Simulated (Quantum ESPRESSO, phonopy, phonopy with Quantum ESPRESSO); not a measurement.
# Grüneisen parameters and expansion of CaS (Fm-3m), part 8 of 8

Aim: how the vibrations of CaS shift with volume, and the expansion that follows.

Experimental results on record:
- heat capacity C_P per formula unit 47.4 J/mol/K near room temperature (given in “High-Throughput Prediction of Finite-Temperature Properties using the Quasi-Harmonic Approximation”, 2016, arXiv:1603.06924)

Quantum ESPRESSO 7.5; DFT LDA, scalar-relativistic, plane waves, PseudoDojo norm-conserving pseudopotentials.

So far. Step 24 (Phonons, V/V0 0.97): No mode is imaginary beyond numerical noise along the path. The highest zone-centre mode (no LO–TO term) moved by +6.4 % for a volume change of -3.0 %. Step 24 (Phonons, V/V0 0.97): The time given is that of the 2 pw.x runs on displaced cells behind this step.

The database entry behind the starting cell differs from later determinations by our own check (0.1 to 0.3 % short, probably kX units), so it need not match the best structure at ambient conditions.

**25. Self-consistent run, V/V0 1.05**

A tight ground state at this cell gives the energy of this member; its pressure is the stress at this cutoff, which can carry an offset from the finite basis.

This step: DFT LDA, scalar-relativistic, plane waves, PseudoDojo norm-conserving pseudopotentials (Quantum ESPRESSO 7.5).

System of this step: CaS. Symmetry: Fm-3m, No. 225, cubic system. Conventional cell: a = 5.653 Å, b = 5.653 Å, c = 5.653 Å, α = 90.00°, β = 90.00°, γ = 90.00°. Nearest to Ca lie 6 S at 2.83 Å. Nearest to S lie 6 Ca at 2.83 Å. Farther neighbours and most contacts between anions are not listed.

The input, scf.in:

```
&control
   calculation = 'scf'
   prefix = 'x'
   outdir = './tmp'
   pseudo_dir = './pseudo'
   tprnfor = .true.
   tstress = .true.
/
&system
   ibrav = 0
   nat = 2
   ntyp = 2
   ecutwfc = 72.0
   occupations = 'fixed'
   nbnd = 10
/
&electrons
   conv_thr = 1.0d-12
   mixing_beta = 0.7
   electron_maxstep = 100
/
ATOMIC_SPECIES
 Ca     40.0780  Ca.upf
 S      32.0600  S.upf
CELL_PARAMETERS angstrom
     0.000000000    2.826710325    2.826710325
     2.826710325    0.000000000    2.826710325
     2.826710325    2.826710325    0.000000000
ATOMIC_POSITIONS crystal
 Ca     0.000000000   0.000000000   0.000000000
 S      0.500000000   0.500000000   0.500000000
K_POINTS automatic
 8 8 8 0 0 0
```

Started as:

```bash
OMP_NUM_THREADS=1 mpirun -n 8 pw.x -nk 8 -in scf.in > scf.out
```

Output:

```text
[banner, memory and clock lines left out]
Program PWSCF v.7.5

     Message from routine setup:
     using ibrav=0 with symmetry is DISCOURAGED, use correct ibrav instead

     G-vector sticks info

     bravais-lattice index     =            0
     lattice parameter (alat)  =       7.5543  a.u.
     unit-cell volume          =     304.8390 (a.u.)^3
     number of atoms/cell      =            2
     number of atomic types    =            2
     number of electrons       =        16.00
[...]
atom    2 type  2   force =     0.00000000    0.00000000    0.00000000

     Total force =     0.000000     Total SCF correction =     0.000000

     Computing stress (Cartesian axis) and pressure

          total   stress  (Ry/bohr**3)                   (kbar)     P=      -29.84
  -0.00020282   0.00000000  -0.00000000          -29.84        0.00       -0.00
   0.00000000  -0.00020282   0.00000000            0.00      -29.84        0.00
  -0.00000000  -0.00000000  -0.00020282           -0.00       -0.00      -29.84

     XML data file, charge density, pseudopotentials, collected wavefunctions
[key lines of the parts left out:]
!    total energy              =     -99.79848199 Ry
convergence has been achieved in  12 iterations
```

Wall time 5.7 s (8 MPI ranks of Arm Neoverse V1, shared host).

The run ends at a pressure of -2.98 GPa.

**26. Born charges and dielectric tensor**

In a polar crystal the Born charges and ε∞ give the long-range dipole term that a finite supercell misses. They are those of this k-mesh and were not tested on a denser one; where the gap is small they converge slowly, and the LO modes with them.

The input, ph.in:

```
phonons
&inputph
   prefix = 'x'
   outdir = './tmp'
   fildyn = 'x.dyn'
   tr2_ph = 1.0d-18
   epsil = .true.
/
0.000000000 0.000000000 0.000000000
```

scf.in is that of step 25.

Started as:

```bash
OMP_NUM_THREADS=1 mpirun -n 8 ph.x -nk 8 -in ph.in > ph.out
```

Output:

```text
[banner, memory and clock lines left out]
Program PHONON v.7.5

     ./tmp/x.save/

     IMPORTANT: XC functional enforced from input :
     Exchange-correlation= PW
                           (   1   4   0   0   0   0   0)
     Any further DFT definition will be discarded
     Please, verify this is what you really want

     G-vector sticks info

     Reading collected, re-writing distributed wavefunctions in ./tmp/

     Number and degeneracy of irreps per q-point
       N         xq(1)         xq(2)         xq(3)   N irreps
[...]
freq (    1) =       0.032639 [THz] =       1.088729 [cm-1]
     freq (    2) =       0.032639 [THz] =       1.088729 [cm-1]
     freq (    3) =       0.032639 [THz] =       1.088729 [cm-1]
     freq (    4) =       6.528724 [THz] =     217.774786 [cm-1]
     freq (    5) =       6.528724 [THz] =     217.774786 [cm-1]
     freq (    6) =       6.528724 [THz] =     217.774786 [cm-1]
 **************************************************************************

     Mode symmetry, O_h (m-3m)  point group:

     freq (   1-   3) =          1.1  [cm-1]   --> T_1u G_15  G_4- I
     freq (   4-   6) =        217.8  [cm-1]   --> T_1u G_15  G_4- I
```

Run time: 84 s. Hardware: 8 MPI ranks.

The Born charges sum to zero within 0.0031 e; the rest is removed before use. Acoustic frequencies in this log differ from zero by the error of the sum rule, which ph.x does not impose.

**27. Forces on a displaced cell**

One atom (for the harmonic constants) or a pair of atoms (for the cubic ones) is moved by a few hundredths of an ångström; the forces on all atoms give a column of force constants. The threshold is tight because the forces are small.

System of this step: CaS. The structure is orthorhombic, space group Imm2 (No. 44). Conventional cell: a = 7.995 Å, b = 11.307 Å, c = 7.995 Å, α = 90.00°, β = 90.00°, γ = 90.00°. Nearest to Ca lie 6 S at 2.81 to 2.84 Å. Nearest to Ca lie 6 S at 2.83 Å. Nearest to S lie 6 Ca at 2.83 Å. Farther neighbours and most contacts between anions are not listed.

The input, disp-00001.in:

```
&control
   calculation = 'scf'
   prefix = 'x'
   outdir = './tmp'
   pseudo_dir = './pseudo'
   tprnfor = .true.
   disk_io = 'none'
/
&system
   ibrav = 0
   nat = 16
   ntyp = 2
   ecutwfc = 72.0
   occupations = 'fixed'
   nbnd = 66
/
&electrons
   conv_thr = 1.0d-11
   mixing_beta = 0.7
   electron_maxstep = 100
/
ATOMIC_SPECIES
 Ca     40.0780  Ca.upf
 S      32.0600  S.upf
CELL_PARAMETERS angstrom
     0.000000000    5.653420650    5.653420650
     5.653420650    0.000000000    5.653420650
     5.653420650    5.653420650    0.000000000
ATOMIC_POSITIONS crystal
 Ca     0.002501518   0.000000000   0.000000000
 Ca     0.500000000   0.000000000   0.000000000
 Ca     0.000000000   0.500000000   0.000000000
 Ca     0.500000000   0.500000000   0.000000000
 Ca     0.000000000   0.000000000   0.500000000
 Ca     0.500000000   0.000000000   0.500000000
 Ca     0.000000000   0.500000000   0.500000000
 Ca     0.500000000   0.500000000   0.500000000
 S      0.250000000   0.250000000   0.250000000
 S      0.750000000   0.250000000   0.250000000
 S      0.250000000   0.750000000   0.250000000
 S      0.750000000   0.750000000   0.250000000
 S      0.250000000   0.250000000   0.750000000
 S      0.750000000   0.250000000   0.750000000
 S      0.250000000   0.750000000   0.750000000
 S      0.750000000   0.750000000   0.750000000
K_POINTS automatic
 3 3 3 0 0 0
```

Started as:

```bash
OMP_NUM_THREADS=1 mpirun -n 4 pw.x -nk 4 -in disp-00001.in > disp-00001.out
```

Output:

```text
[banner, memory and clock lines left out]
Program PWSCF v.7.5

     Message from routine setup:
     using ibrav=0 with symmetry is DISCOURAGED, use correct ibrav instead

     G-vector sticks info

     bravais-lattice index     =            0
     lattice parameter (alat)  =      15.1086  a.u.
     unit-cell volume          =    2438.7119 (a.u.)^3
     number of atoms/cell      =           16
     number of atomic types    =            2
     number of electrons       =       128.00
[...]
atom    1 type  1   force =    -0.00000000   -0.00280959   -0.00280959
     atom    2 type  1   force =    -0.00000000    0.00082851    0.00082851
     atom    3 type  1   force =     0.00065772   -0.00002888    0.00017062
[...]
atom   15 type  2   force =     0.00000450    0.00012551    0.00012551
     atom   16 type  2   force =     0.00000056   -0.00000683   -0.00000683

     Total force =     0.004643     Total SCF correction =     0.000003
     Message from routine punch:
     Nothing written, as per user request (disk_io='none')
[key lines of the parts left out:]
!    total energy              =    -798.38737851 Ry
convergence has been achieved in  14 iterations
```

Elapsed: 4.1 min, on 4 MPI ranks.

**28. Lattice dynamics at this volume, V/V0 1.05**

This step: DFT LDA, scalar-relativistic, plane waves, PseudoDojo norm-conserving pseudopotentials (phonopy with Quantum ESPRESSO 4.10.0 / 7.5).

The job ended after 4.1 min (8 threads; 30 min of CPU time).

No mode is imaginary beyond numerical noise along the path. The highest zone-centre mode (no LO–TO term) moved by -10.2 % for a volume change of +5.0 %.

The time given is that of the 2 pw.x runs on displaced cells behind this step.

**29. How the modes move with volume**

This step: DFT LDA, scalar-relativistic, plane waves, PseudoDojo norm-conserving pseudopotentials (phonopy 4.10.0).

Numbers from this step:

```yaml
share_of_modes_with_a_negative_grueneisen_parameter: 0
```

Mean Grüneisen, by row:

```csv
T (K),heat-capacity-weighted mean,root mean square
50,1.109,1.291
100,1.334,1.478
200,1.411,1.537
300,1.425,1.548
500,1.432,1.553
800,1.435,1.555
```

Table of mean mode Grueneisen parameter by wavenumber:

```csv
wavenumber (cm⁻¹),mean mode Grueneisen parameter
6,-
18,-
29,1.01
41,0.547
53,1.07
64,0.779
76,0.915
88,0.937
100,0.88
112,0.78
123,0.55
135,0.809
147,1.03
158,1.27
170,1.3
182,0.776
194,1.03
205,1.59
217,1.65
229,1.83
240,1.89
252,1.95
264,1.88
276,1.33
288,1.14
299,1.1
311,1.06
323,1.05
334,1.05
346,1.06
```

Volume series, by row:

```csv
V/V0,V (Å³/atom),pressure (GPa),E - E0 (meV/atom),gap (eV),zero-point energy (meV/atom),lowest on the path (cm⁻¹),highest at Gamma without the LO-TO term (cm⁻¹)
0.97,20.87,2.19,4.302,1.885,40.44,0,257.6
0.985,21.19,1.051,1.047,1.93,39.53,0,249.8
1,21.51,-0.004,0,1.973,38.64,0,242.1
1.015,21.83,-0.979,0.996,2.014,37.77,0,234.6
1.03,22.16,-1.883,3.883,2.052,36.92,0,227.2
1.05,22.59,-2.984,10.43,2.101,35.81,0,217.4
```

Optical frequency at Gamma without the LO-TO term, mode 4 against V/V0:

```csv
V/V0,"optical frequency at Gamma without the LO-TO term, mode 4 (cm⁻¹)"
0.9700,258
0.9850,250
1.0000,242
1.0150,235
1.0300,227
1.0500,217
```

Grüneisen at points, by row:

```csv
point,branch,frequency (cm⁻¹),mode Grüneisen parameter
Γ,4,242.1,2.09
Γ,6,352.8,1.07
X,1,122,0.01
X,3,185.1,0.25
X,4,249.8,2.2
X,6,267,2.15
U,1,138.5,1.04
U,2,174,0.17
U,3,188.3,0.68
U,4,236,2.13
U,5,252.5,1.94
U,6,266.5,2.15
K,1,138.5,1.04
K,2,174,0.17
K,3,188.3,0.68
K,4,236,2.13
K,5,252.5,1.94
K,6,266.5,2.15
L,1,173.2,2.05
L,3,209.1,1.79
L,5,271.8,1.13
L,6,284.6,1.06
W,1,161.2,0.13
W,3,196.8,1.74
W,4,216.5,1.57
W,5,262.9,2.16
```

**30. Free-energy fit**

Numbers from this step:

| Property | Result |
| --- | --- |
| volume expansion coefficient at 300 K | 39.95 1e-6/K |
| isothermal bulk modulus at 300 K | 63.6 GPa |
| C_P at 300 K | 23.36 J/mol-atom/K |
| Grüneisen parameter at 300 K | 1.455 |

The energy (each curve on its own zero) by volume; values in meV/atom:

```csv
volume (Å³/atom),static,F at 0 K,F at 300 K,F at 900 K
20.865,4.3,6.55,8.98,17.2
21.188,1.05,2.39,3.9,8.97
21.511,0,0.46,1.02,2.87
21.833,1,0.58,0.19,-1.21
22.156,3.88,2.62,1.24,-3.44
22.586,10.4,8.06,5.33,-3.78
```

Phonopy-qha, vinet fit of F(V) at each temperature; no electronic free energy. Qha vinet, by row:

```csv
T (K),fitted volume (Å³/atom),alpha_V (1e-6/K),B_T (GPa),C_P (J/mol-atom/K),Grueneisen
100,21.67,19.87,66.04,12.76,1.332
150,21.69,29.66,65.5,18.2,1.402
200,21.73,34.89,64.89,20.94,1.43
250,21.77,37.94,64.26,22.44,1.445
300,21.81,39.95,63.6,23.36,1.455
350,21.86,41.41,62.94,23.97,1.462
400,21.9,42.58,62.26,24.41,1.469
450,21.95,43.58,61.58,24.75,1.475
500,22,44.48,60.88,25.02,1.481
550,22.05,45.31,60.18,25.25,1.487
600,22.1,46.12,59.47,25.45,1.493
650,22.15,46.91,58.75,25.64,1.499
700,22.2,47.69,58.02,25.82,1.505
750,22.25,48.48,57.29,25.98,1.512
800,22.31,49.28,56.55,26.14,1.518
```

Table of volume expansion coefficient, phonopy-qha, Vinet by temperature:

temperature (K), volume expansion coefficient, phonopy-qha, Vinet (1e-6/K) and a bar from the least value:
```
       75       12.6 
      100       19.9 ######
      125       25.5 ##########
      150       29.7 ##############
      175       32.7 ################
      200       34.9 ##################
      225       36.6 ###################
      250       37.9 ####################
      275       39.0 #####################
      300       40.0 ######################
      325       40.7 #######################
      350       41.4 #######################
      375       42.0 ########################
      400       42.6 ########################
      425       43.1 #########################
      475       44.0 #########################
      500       44.5 ##########################
      525       44.9 ##########################
      550       45.3 ##########################
      575       45.7 ###########################
      600       46.1 ###########################
      625       46.5 ###########################
      650       46.9 ############################
      675       47.3 ############################
      700       47.7 ############################
      725       48.1 #############################
      750       48.5 #############################
      775       48.9 #############################
      800       49.3 ##############################
      825       49.7 ##############################
```

The fit gives a volume expansion of 40.0 × 10⁻⁶/K at 300 K.

**31. Summary of results**

```
volume expansion coefficient at 300 K  : 39.95 1e-6/K
isothermal bulk modulus at 300 K       : 63.6 GPa
C_P at 300 K                           : 23.36 J/mol-atom/K
Grüneisen parameter at 300 K           : 1.455
mean mode Grüneisen parameter at 300 K : 1.43
```

In words: Near room temperature CaS expands by 40.0 × 10⁻⁶/K in volume by LDA, with C_P = 23.4 J/(mol K) per mole of atoms and B_T = 63.6 GPa. The q-mesh is coarse, and the expansion can converge slowly with it. The table stops at 825 K because beyond it the fitted volume comes within 1 % of the largest computed cell, where the fit loses its support. C_P at room temperature is 94 % of the classical 3R an atom. A measured heat capacity per formula unit near room temperature is 47.4 J/mol/K (arXiv:1603.06924); the calculated 46.7 J/mol/K differs by -1 %. The heat-capacity-weighted Grüneisen parameter goes from 1.11 at 50 K to 1.44 at 800 K. Weighting γ by the density of states and each mode's heat capacity at 300 K, modes below 120 cm⁻¹ give about 4 % of the sum of γC that drives the expansion, those up to 240 cm⁻¹ 53 % and the rest 43 %. Among the labelled points γ is largest for branch 4 at X (250 cm⁻¹, 2.2) and smallest for branch 1 at X (122 cm⁻¹, 0.01). The supercell is small: only its own wavevectors are exact, and branches between them are interpolated and can be misplaced.

[Logs are printed without paths, hosts, clocks, repeated set-up lines and the standing remarks that a program may print on its own settings, such as how far it seeks lower states.]

[Hosts, paths, dates, database ids (printed as entryN), source tags and the programs' standing remarks are cut or masked in the printed files.]

[A step with changed settings may run another functional than the one named; its input shows which.]

[Of the runs on displaced cells, only some may be shown.]
